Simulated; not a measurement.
**Bands by layer and vacuum level of monolayer TiCl3**

Wanted: the bands by layer, the work function or ionisation potential, and valence spectra of monolayer TiCl3.

Method: DFT, LDA, plane-wave PAW, default files, scalar-relativistic.

Report form: the programs' logs are mostly left out.

## 1. The structure

The structure is trigonal, space group P-31m (No. 162). Conventional cell: a = 6.138 Å, b = 6.138 Å, c = 6.350 Å, α = 90.00°, β = 90.00°, γ = 120.00°. Ti has 6 Cl at 2.43 Å nearest. Nearest to Cl lie 2 Ti at 2.43 Å. Farther neighbours and most contacts between anions are not listed.

## 2. The crystal that the slab is cut from

The crystal itself, as given and without relaxation, is the reference for what the surface changes.

File input.yaml:

```yaml
crystal:
  lattice:
    - [6.1384767305, 0.0, 0.0]
    - [-3.0692383652, 5.3160767891, 0.0]
    - [0.0, 0.0, 6.350038]
  atoms:
    - { symbol: Ti, position: [0.3333333333, 0.6666666667, 0.0] }
    - { symbol: Ti, position: [0.6666666667, 0.3333333333, 0.0] }
    - { symbol: Cl, position: [0.0, 0.64304001, 0.221929] }
    - { symbol: Cl, position: [0.64304001, 0.0, 0.221929] }
    - { symbol: Cl, position: [0.35695999, 0.0, 0.778071] }
    - { symbol: Cl, position: [0.0, 0.35695999, 0.778071] }
    - { symbol: Cl, position: [0.35695999, 0.35695999, 0.221929] }
    - { symbol: Cl, position: [0.64304001, 0.64304001, 0.778071] }
kpoints:
  mp_grid: { grid: [6, 6, 6] }
scf:
  occupations: { method: fermi_dirac, width: 0.05 }
  n_extra_bands: 12
hamiltonian:
  xc: lda
  pseudopotentials: { kind: paw }
output:
  forces: true
  stress: true
  efg: { contact_densities: true }
  dos:
    projected: true
    de: 0.05
    e_range: [-30, 12]
    nscf_kmesh: { grid: [12, 12, 10] }
```

Started as:

```sh
> dft run input.yaml --threads 2 --pin off --max-ram 6144MiB --backend cpu --events-out ev --progress --plain --runs-dir out
```

Wall time 40 s (2 threads of Arm Neoverse V2, shared host); peak memory 0.89 GiB.

This run has no spin polarisation, although Ti can carry a moment.

This step gave:

```
free energy                                    : -11177.3958 eV
energy at zero smearing                        : -11177.3409 eV
smearing term TS                               : 0.1100 eV
Fermi energy                                   : 4.347 eV
symmetry operations                            : 12
pressure                                       : -4.643 GPa
zero of energy                                 : Fermi level
share of occupied states in no projected shell : 0.006 of the occupied states in the window
DOS at the Fermi level                         : 17.59 states/eV/cell
```

Simulated valence spectra by photon energy, shown to 13 eV, since a deeper line would dwarf them at some energies; the 100 % can be that line's tail at the edge; this run's widths, added to any smearing of the DOS itself: Gaussian 0.3 eV, Lorentzian 0.2 eV. The intensity by binding energy, zero at the Fermi level; values in % of the maximum within 13 eV:

```tsv
binding energy (eV)	21.2 eV	40.8 eV	150 eV	1486.7 eV	5414.7 eV
-1.0	0.786	1.88	1.09	0.540	0.535
-0.5	2.42	7.63	3.77	1.21	0.967
0.0	26.0	93.8	43.0	10.2	6.35
0.5	3.86	12.1	5.99	1.93	1.52
1.0	1.49	2.53	1.84	1.21	1.20
1.5	1.64	1.54	1.74	1.58	1.61
2.0	2.60	1.60	2.57	2.65	2.67
2.5	6.59	2.94	6.22	6.81	6.69
3.0	58.9	20.7	54.2	61.2	58.6
3.5	92.9	36.5	86.5	96.3	93.2
4.0	80.7	41.5	77.6	82.8	82.1
4.5	65.6	48.6	66.5	65.0	65.2
5.0	90.6	74.5	93.5	87.8	86.6
5.5	92.5	61.1	92.3	94.1	96.7
6.0	39.8	22.8	39.6	45.6	57.0
6.5	8.26	4.85	8.23	9.28	11.3
7.0	2.40	1.54	2.43	2.67	3.21
7.5	1.35	0.892	1.38	1.55	1.94
8.0	0.898	0.607	0.934	1.09	1.46
8.5	0.649	0.450	0.691	0.846	1.24
9.0	0.494	0.354	0.544	0.712	1.14
9.5	0.391	0.292	0.449	0.638	1.13
10.0	0.318	0.250	0.386	0.604	1.17
10.5	0.264	0.223	0.345	0.603	1.27
11.0	0.223	0.206	0.322	0.633	1.44
11.5	-	0.199	0.314	0.697	1.70
12.0	-	0.202	0.322	0.809	2.08
12.5	-	0.217	0.352	0.992	2.66
```

Maxima picked by a test of local sharpness, so broad peaks and shoulders can be missing; peaks within 0.45 eV of a curve's cut are left out. Valence peaks, by row:

```tsv
photon energy (eV)	binding energy (eV)	height (% of the maximum within 13 eV)	main shell	its share (%)
21.2	5.4	100	Cl 3p	88.8
21.2	3.45	93.02	Cl 3p	96.28
21.2	0.05	27.66	Ti 3d	86.06
40.8	15.85	63.29	Cl 3s	73.53
40.8	4.95	75.75	Ti 3d	75.53
40.8	0.05	100	Ti 3d	99.03
150	15.85	107.7	Cl 3s	92.73
150	5.4	100	Cl 3p	79.35
150	5.05	94	Cl 3p	74.62
150	3.5	86.56	Cl 3p	92.26
150	0.05	45.85	Ti 3d	92.31
1487	15.85	436.5	Cl 3s	99.36
1487	5.4	100	Cl 3p	93.49
1487	3.45	96.46	Cl 3p	97.76
1487	0.05	10.84	Ti 3d	59.54
5415	15.85	1296	Cl 3s	99.65
5415	5.4	100	Cl 3p	88.62
5415	3.5	93.3	Cl 3p	95.59
5415	0.05	6.744	Cl 3p	56.86
```

The spectra weight each projected shell by its atomic cross section (Dirac–Hartree–Slater) and angular factor, for unpolarised light with the analyser at 54.7° from the beam. Broadening, on top of any smearing of the DOS itself: a Gaussian of 0.3 eV and a Lorentzian of 0.2 eV plus 0 times the binding energy (full widths), Fermi edge at 300 K. Curves are cut 10 eV under the photon energy, above any shell that the free atom's threshold puts out of reach, or at the lower edge of the window: 11.2 eV at 21.2 eV, 18.1 eV at 40.8 eV, 18.1 eV at 150 eV, 18.1 eV at 1486.7 eV and 18.1 eV at 5414.7 eV. Dipole terms alone, which is rough above 3 keV; no background, satellites or final-state effects.

How the area divides among the shells (%):

```tsv
shell	21.2 eV	40.8 eV	150 eV	1486.7 eV	5414.7 eV
Ti 4s	0.0	0.4	0.3	0.9	1.5
Ti 3d	12.8	63.2	19.0	1.8	0.3
Cl 3s	0.0	12.9	19.4	52.3	77.1
Cl 3p	87.2	23.4	61.3	44.9	21.1
```

Cross sections used, in Mb an electron:

```tsv
shell	21.2 eV	40.8 eV	150 eV	1486.7 eV	5414.7 eV
Ti 4s	0.081	0.061	0.013	2.3e-4	1.3e-5
Ti 3d	2.5	2.0	0.16	9.2e-5	4.4e-7
Cl 3s	-	0.19	0.079	0.0012	5.8e-5
Cl 3p	2.7	0.12	0.088	3.8e-4	5.6e-6
```

At the Fermi level the DOS is 17.59 states/eV a cell, and on the broadened curves Ti 3d holds 86 % of the total there.

## 3. Relaxation

System of this step: TiCl3. The cell holds 8 atoms: 6 Cl and 2 Ti. Its edges and angles: a = 6.138 Å, b = 6.138 Å, c = 17.819 Å, α = 90.0°, β = 90.0°, γ = 120.0°. It derives from TiCl3. How the cell was made: sheets cut from a layered crystal; 1 sheet. Regions: L1, 3 atoms (3 Cl); L2, 2 atoms (2 Ti); L3, 3 atoms (3 Cl). Vacuum lies along c.

The cut or typed positions aren't at rest, and spectra shift with geometry, so the relaxation comes first. A dispersion term is on. Its parameters are those fitted for PBE, a rough choice beside LDA, which binds strongly by itself.

File input.yaml:

```yaml
crystal:
  lattice:
    - [6.13847673, 0.0, 0.0]
    - [-3.069238365, 5.316076789, 0.0]
    - [0.0, 0.0, 17.8185151666]
  atoms:
    - { symbol: Cl, position: [1.0, 0.64304001, 0.579089507] }
    - { symbol: Cl, position: [0.64304001, 0.0, 0.579089507] }
    - { symbol: Cl, position: [0.35695999, 0.35695999, 0.579089507] }
    - { symbol: Ti, position: [0.333333333, 0.666666667, 0.5], spin: -0.6 }
    - { symbol: Ti, position: [0.666666667, 0.333333333, 0.5], spin: 0.6 }
    - { symbol: Cl, position: [0.35695999, 0.0, 0.420910493] }
    - { symbol: Cl, position: [1.0, 0.35695999, 0.420910493] }
    - { symbol: Cl, position: [0.64304001, 0.64304001, 0.420910493] }
magnetization:
  spin_polarized: true
kpoints:
  mp_grid: { grid: [6, 6, 1] }
scf:
  occupations: { method: fermi_dirac, width: 0.05 }
  n_extra_bands: 8
hamiltonian:
  xc: lda
  pseudopotentials: { kind: paw }
  dispersion: d3bj
output:
  forces: true
  write_potential: true
  volumetric_format: []
relax:
  f_tol: 0.03
  max_steps: 45
```

It took 51 s on 2 threads; peak memory 0.84 GiB.

The steps of the relaxation:

```tsv
step	energy less that of the first step (eV)	largest force component (eV/Å)
1	0.0000	0.5523
2	-0.1137	0.1179
3	-0.1234	0.0200
```

Forces are held to the 6 operations that the run works with; a distortion that breaks them can't arise in this run.

The atoms that moved most (Å):

```tsv
atom	dx	dy	dz	length
Cl2	0.019	0.000	-0.078	0.081
Cl6	-0.019	0.000	0.078	0.081
Cl3	-0.009	-0.016	-0.078	0.081
Cl1	-0.009	0.016	-0.078	0.081
Cl7	0.009	-0.016	0.078	0.081
Cl8	0.009	0.016	0.078	0.081
```

Final coordinates:

```cif
data_structure
_symmetry_space_group_name_H-M 'P 1'
_symmetry_Int_Tables_number 1
_cell_length_a 6.1385
_cell_length_b 6.1385
_cell_length_c 17.8185
_cell_angle_alpha 90.000
_cell_angle_beta 90.000
_cell_angle_gamma 120.000
_cell_volume 581.46
loop_
_atom_site_label
_atom_site_type_symbol
_atom_site_fract_x
_atom_site_fract_y
_atom_site_fract_z
_atom_site_occupancy
Cl1 Cl 0.00000 0.64606 0.57469 1
Cl2 Cl 0.64606 0.00000 0.57469 1
Cl3 Cl 0.35394 0.35394 0.57469 1
Ti4 Ti 0.33333 0.66667 0.50000 1
Ti5 Ti 0.66667 0.33333 0.50000 1
Cl6 Cl 0.35394 0.00000 0.42531 1
Cl7 Cl 0.00000 0.35394 0.42531 1
Cl8 Cl 0.64606 0.64606 0.42531 1
```

This step gave:

```yaml
free_energy: -11178.9375 eV
energy_at_zero_smearing: -11178.9127 eV
smearing_term_ts: 0.04962 eV
fermi_energy: -1.809 eV
magnetization: -2.000 μB
absolute_magnetization: 2.119 μB
site_moments: -0.002275, -0.002275, -0.002275, -0.7506, -0.7506, -0.002275, -0.002275, -0.002275 μB
symmetry_operations: 6
work_function_upper_face: 5.217 eV
work_function_lower_face: 5.217 eV
```

The relaxation ends 15 meV an atom lower, with a largest force component of 0.020 eV/Å.

[end of part 1 of 3]

[Logs are printed without paths, hosts, clocks, repeated set-up lines and the standing remarks that a program may print on its own settings, such as how far it seeks lower states.]

[Hosts, paths, dates, database ids (printed as entryN), source tags and the programs' standing remarks are cut or masked in the printed files.]

[Maps of the electrostatic potential energy from the program leave out the sawtooth potential of an applied field or a dipole correction, so their vacuum need not be flat; work functions include it.]
